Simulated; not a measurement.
# Charge state −1 of Ni_Al in Al2O3 (R-3c), part 2 of 2

One charge state (−1) of a substitutional impurity in Al2O3 (R-3c), run in a cell of 80 host atoms with 1 Al taken out and 1 Ni put in.

Plane-wave PAW DFT, PBEsol; relaxation and single points of a defect supercell at fixed charge in a uniform background.

So far: The structure; Relaxing the atoms, PBEsol.

## 2. Relaxing the atoms, PBEsol (continued)

Level of this step: plane-wave PAW DFT, PBEsol; relaxation of all atoms of a defect supercell at fixed charge in a uniform background; PAW set soft_1.

Step by step:

```csv
step,energy less that of the first step (eV),largest force component (eV/Å)
1,0.0000,3.0449
2,-1.7113,1.6771
3,-2.3840,1.6486
4,-2.6879,0.1645
5,-2.6938,0.0800
6,-2.6947,0.0029
```

The atoms that moved most (Å, from the sites as typed, ahead of the random displacement, the mean shift of all atoms taken out):

```csv
atom,dx,dy,dz,length
O20,-0.068,-0.088,0.034,0.117
O26,-0.042,0.103,0.034,0.116
O49,0.110,-0.015,0.033,0.116
O47,0.018,0.058,-0.070,0.092
O18,0.041,-0.044,-0.070,0.092
O25,-0.059,-0.014,-0.070,0.092
Al1,0.000,0.000,0.063,0.063
Al53,-0.031,0.022,0.011,0.039
```

The largest force component ends at 0.0029 eV/Å, within the tolerance of 0.02 eV/Å. The energy fell by 2.69 eV, counted from the randomly displaced start.

Neighbours of Ni2 at the end:

```csv
atom,distance (Å)
O49,1.968
O26,1.968
O20,1.968
O25,2.076
O18,2.076
O47,2.077
Al1,2.611
Al33,2.763
Al63,2.763
Al53,2.763
```

## 3. Levels and charges at this geometry

Defect states can disperse in a cell of this size, so the energy is taken again at a 2×2×2 shifted mesh, on the relaxed structure. This run also reports how far each state near the gap is spread.

The sampling is now a 2×2×2 shifted mesh.

File qm1.point/input.yaml:

```yaml
crystal:
  checkpoint: "../qm1.relax.run"
  host: checkpoint
total_charge: -1
basis:
  ecutwfc: 420
  xc_grid: 2
hamiltonian:
  xc: pbesol
  pseudopotentials: { kind: paw, paw: { folder: soft_1 }, xc_functional: pbe }
kpoints:
  mp_grid: { grid: [2, 2, 2], shift: [0.5, 0.5, 0.5] }
scf:
  occupations: { method: fermi_dirac, width: 0.01 }
  max_iter: 80
output:
  forces: true
  eigenvalues: true
  charged_corrections:
    epsilon: [3.29, 3.29, 3.26]
    static_epsilon: [9.66, 9.66, 11.75]
    defect_position: [0.426023, 0.426023, 0.426023]
  eigenstates: { localisation: true }
  populations: true
  band_densities: [{ bands: [v1, v1] }, { bands: [c1, c1] }]
  write_density: true
  write_potential: true
  volumetric_format: npy
checkpoint:
  read: "../qm1.relax.run"
  write: "../qm1.point.run"
  compress: false
  write_wavefunctions: false
  write_every: 100000
```

Launch:

```
$ dft run input.yaml --threads 4 --pin off --max-ram 15073MiB --backend cpu --events-out ev --progress --plain --runs-dir out
```

Numbers of over 12 decimals in the logs are rounded to 6 here.

The program printed:

```text
[...]
crystal.checkpoint: the structure is that of <dir>, a `relax` run, at its step 6: its result, under pbesol at a charge of -1 e; 80 atoms read, 0 with a starting moment; crystal.structure_sha256 for this input is
[...]
Crystal: 80 atoms, lattice volume = 684.717 Å³
Basis set: ecut = 420 eV, 13355 PW (Γ), exchange–correlation on 144×144×144 points (8 copies of the dense FFT grid, shifted against one another)
Bands: 280, of which v1, the nominal top of the filled ones, is band 200 counted from 1 (199 counted from 0)
Symmetry: 1 space group operations
[...]
k-points: 4 of 8 (time reversal used)
[...]
Stability of the state it starts from, as read at its close in the unpolarized treatment: not read negative (Ritz values of 1 − χ₀K, real part plus size of imaginary part, from 1.0 to 1.1, by its mixing steps under no symmetry)
[...]
iter 1 solved again at ethr=1.83e-7 eV; its pass at ethr=3.10e-3 eV (dr2=7.32e-4 eV) is discarded
[...]
SCF iter  13: F=-49094.706461 eV  HF=-49094.706461 eV  |F-HF|=1.20e-8  |Δ(HF+E_count)|=   2.73e-8  Δρ=1.68e-6  dr2=1.45e-8  ethr=2.50e-11  ⟨swp⟩=6.0  Hψ=5623  notcnv=0
SCF 1 converged in 13 iterations: F = -49094.706461 eV  dr2 = 1.45e-8
[...]
SCF converged after 13 iterations
Free energy (F): -49094.706461 eV
[...]
Internal energy: -49094.680656 eV  (E = F + TS)
E sigma→0 (E₀):  -49094.693559 eV
Entropy (-TS):   -0.025805 eV (-0.323 meV/atom)
Fermi energy:    10.888437 eV
[...]
--- Forces (eV/Å), atoms counted from 1 ---
  atom   1  Al    -0.00029404    -0.00025069    -0.00430897
  atom   2  Ni     0.00060735     0.00001530    -0.00767552
  [... 15 atoms left out ...]
  atom  18  O      0.00514986     0.00260825     0.00774087
  [... 1 atom left out ...]
  atom  20  O     -0.00364069     0.00690167    -0.00927079
  [... 4 atoms left out ...]
  atom  25  O     -0.00104060    -0.00606941     0.00697823
  atom  26  O      0.00662079    -0.00014508    -0.00896799
  [... 6 atoms left out ...]
  atom  33  Al     0.00322142     0.00090021     0.00533142
  [... 13 atoms left out ...]
  atom  47  O     -0.00505426     0.00264616     0.00869937
  [... 1 atom left out ...]
  atom  49  O     -0.00305225    -0.00619428    -0.00829679
  [... 3 atoms left out ...]
  atom  53  Al    -0.00194957     0.00264992     0.00585538
  [... 27 atoms left out ...]
  max |Σ_I F_I| component: 1.74e-5 eV/Å
[...]
F Makov-Payne    = n/a  (the rows are of the electrons' constant alone; dft place-levels tells what screens the charge)
[...]
--- Band table (eV) ---
[...]
[... further k-points left out ...]
--- Löwdin populations: 80 sites ---
  site symbol       q [e]
     0     Al      1.7887
     1     Ni     16.9266
  [... 15 atoms left out ...]
    17      O      6.7913
  [... 1 atom left out ...]
    19      O      6.7945
  [... 4 atoms left out ...]
    24      O      6.7913
    25      O      6.7945
  [... 6 atoms left out ...]
    32     Al      1.7736
  [... 13 atoms left out ...]
    46      O      6.7913
  [... 1 atom left out ...]
    48      O      6.7944
  [... 3 atoms left out ...]
    52     Al      1.7736
  [... 27 atoms left out ...]
  spilling = 0.007832 (of n_electrons = 400.000000)
--- Band densities, each state counted as filled ---
  window                                       electrons  max residual (eV)  cut levels
  bands: [v1, v1]                               2.000000             1.7e-9           0
  bands: [c1, c1]                               2.000000             5.6e-9           0
```

It took 1.8 min on 4 threads of Arm Neoverse V1, shared host; peak memory 3.7 GiB; 6.7 min of CPU time.

In the SCF lines HF is the Harris–Foulkes energy and dr2 the Hartree energy of the density residual, in eV; the loop may stop once dr2 is under the threshold and the program's other checks hold. Hψ counts applications of the Hamiltonian.

Under PBEsol at a 2×2×2 shifted mesh the largest force component on this structure is 0.01 eV/Å.

From eigenstates.tsv, first k-point; energies on the run's zero. The participation number counts the atoms that a state is spread over, of 80; bands count from 0.

```csv
spin,band,energy (eV),occupation,participation,largest share on,share
both,195,7.598,2.00,35.7,O20,0.06
both,196,9.498,2.00,1.4,Ni2,0.86
both,197,9.506,2.00,1.4,Ni2,0.85
both,198,9.582,2.00,1.4,Ni2,0.85
both,199,10.889,0.95,2.0,Ni2,0.70
both,200,10.898,0.56,2.0,Ni2,0.70
both,201,13.972,0.00,79.3,O36,0.01
both,202,15.451,0.00,78.7,O15,0.01
both,203,16.479,0.00,65.9,Al12,0.02
both,204,16.624,0.00,60.3,O16,0.03
both,205,16.722,0.00,71.8,Al31,0.02
```

Valence electrons by atom (Löwdin), nearest atoms first, with the excess over far atoms of the same element, which can also hold differences between inequivalent host sites (the log counts sites from 0):

```csv
atom,distance from the centre (Å),electrons,excess
Ni2,0.03,16.927,-
O20,1.97,6.795,0.017
O49,1.98,6.794,0.017
O26,1.99,6.794,0.017
O18,2.05,6.791,0.013
O25,2.06,6.791,0.013
O47,2.07,6.791,0.013
Al1,2.59,1.789,0.035
```

Electrostatic potential energy in the ac plane at fractional y = 0.426, through the centre, with atoms of Ni and O and Al within 0.45 Å of it. With pseudopotentials it is smooth inside the atoms' cores, unlike the true potential.

Ten even steps from '0' (-23 eV) to '9' (14 eV), each cell a mean:
```
89999999864775689999998746865
58999988874799579999988855996
47999887886578558999877875687
46899876678755457998766688654
78899875457887778999864568877
58999986556885368999875457873
02899974567884005899976667871
00589961038898202789950168995
75688984006999965788971017999
99988898647999999888896216999
99999899987899999998898767899
99999999863347999999998754568
89999999962663699999998746865
58999988883698379999988865997
46899887887457348999877875587
46899876678753258999766788654
77899875457888789999864568877
58999986546886689999975457873
02799986667884016999976667871
00589972048897102789940168995
75688984005999844788971017999
99988898414899999888896216999
99999899876789999999998767899
99999999864457999999998754568
```
Columns run along a (10.3 Å; values clipped at the 3rd and 97th percentile), rows up along c (10.3 Å). Atoms in or near the plane, at fractional coordinates: Ni at (0.43, 0.43), O at (0.03, 0.22), O at (0.28, 0.12), Al at (0.43, 0.93), O at (0.03, 0.72), O at (0.27, 0.64), Al at (0.93, 0.43), O at (0.53, 0.21), O at (0.78, 0.12), Al at (0.93, 0.92), O at (0.53, 0.72), O at (0.78, 0.62).

Valence density in the ac plane at fractional y = 0.426, through the centre, with atoms of Ni and O and Al within 0.45 Å of it. It is the smooth field of the valence electrons, not physical close to the nuclei.

Ten steps, logarithmic in the rise over the least value, from '_' (0 e/Å³) to '@' (45 e/Å³), each cell a mean:
```
____________....________________________......____________
____________........____________________........__________
____________........______________________..::....________
______________......________________________......________
..______________________......______________________......
::..________......______..::--::..________....______..::--
==--..____..::--::..____..--====::..____..::::....__..::==
====::..__..::====--..____..--==--::____..--====::..__..::
::::::..____..--====::..____..::::::..____::==++--::______
____..________..::--::..________....______..::----::..____
__________________......______________________..::....____
__________________..::--::..______________________________
____________....__..==####++..__________......____________
____________........--##@@%%==..________........__________
____________..........==##%%++::__________..::....________
______________......__..::----..____________......________
..______________________........____________________......
::..__________..________..::::..__________....______..::--
==--..______..::::..____..--====::..____..::::....__..::==
====::..____::--==--..____::====--::____..--====::..__..::
::::::..____..--====::..____..----::..____::==++==::______
____..________..--==--..______......______..::----::..____
________________..::::..______________________..::....____
__________________________________________________________
```
Columns run along a (10.3 Å), rows up along c (10.3 Å). Atoms in or near the plane, at fractional coordinates: Ni at (0.43, 0.43), O at (0.03, 0.22), O at (0.28, 0.12), Al at (0.43, 0.93), O at (0.03, 0.72), O at (0.27, 0.64), Al at (0.93, 0.43), O at (0.53, 0.21), O at (0.78, 0.12), Al at (0.93, 0.92), O at (0.53, 0.72), O at (0.78, 0.62).

## 4. What came out

| Property | Result |
| --- | --- |
| charge | −1 |
| total moment | none, the run has no spin polarisation |
| energy over the lowest state of this charge, uncorrected | 1.03 eV |
| energy gained in the first finished relaxation of this state as set up | 2.69 eV, from the randomly displaced start |
| largest displacement from the ideal sites | 0.12 Å |
| neighbours of Ni2 | O 1.97, O 1.97, O 1.97, O 2.08, O 2.08, O 2.08 Å |
| correction by place-levels, image charge and alignment (PBEsol) | 0.13 eV |
| move of Ni2 off its site | 0.02 Å |
| states at the filling edge | filled in part |

**Reading.** At charge −1 the cell relaxes by 2.69 eV from its start (a figure that depends in part on that start) in its first finished relaxation; after the last one (PBEsol) atoms stand up to 0.12 Å from the ideal sites. place-levels (PBEsol) holds charge −1 at 2 μB (lowest) and 0 μB (1.04 eV over the lowest), and puts (0/−1) at 2.15 eV and (−1/−2) at 5.57 eV above the valence top, with a gap of 6.04 eV. Another run of this charge, with another spin or start, lies 1.03 eV lower under PBEsol at a 2×2×2 shifted mesh, so this is not the ground state. The energy fell by 2.695 eV from the randomly displaced start; against the sites as typed, O20 ends farthest off, by 0.12 Å, once the mean shift is taken out. Under PBEsol at a 2×2×2 shifted mesh, some levels at the filling edge are filled in part, under a smearing of 0.01 eV. What this leaves open: PBEsol makes the gap too small and tends to spread out bound carriers.

[Logs are printed without paths, hosts, clocks, repeated set-up lines and the standing remarks that a program may print on its own settings, such as how far it seeks lower states.]

[Hosts, paths, dates, database ids (printed as entryN), source tags and the programs' standing remarks are cut or masked in the printed files.]

[A defect's name tells the site on which it was built; relaxed atoms can leave that site.]

[For some hosts the program warned that the k-mesh of the response run may be too coarse for force constants and the static dielectric constant; such warnings are not shown here.]
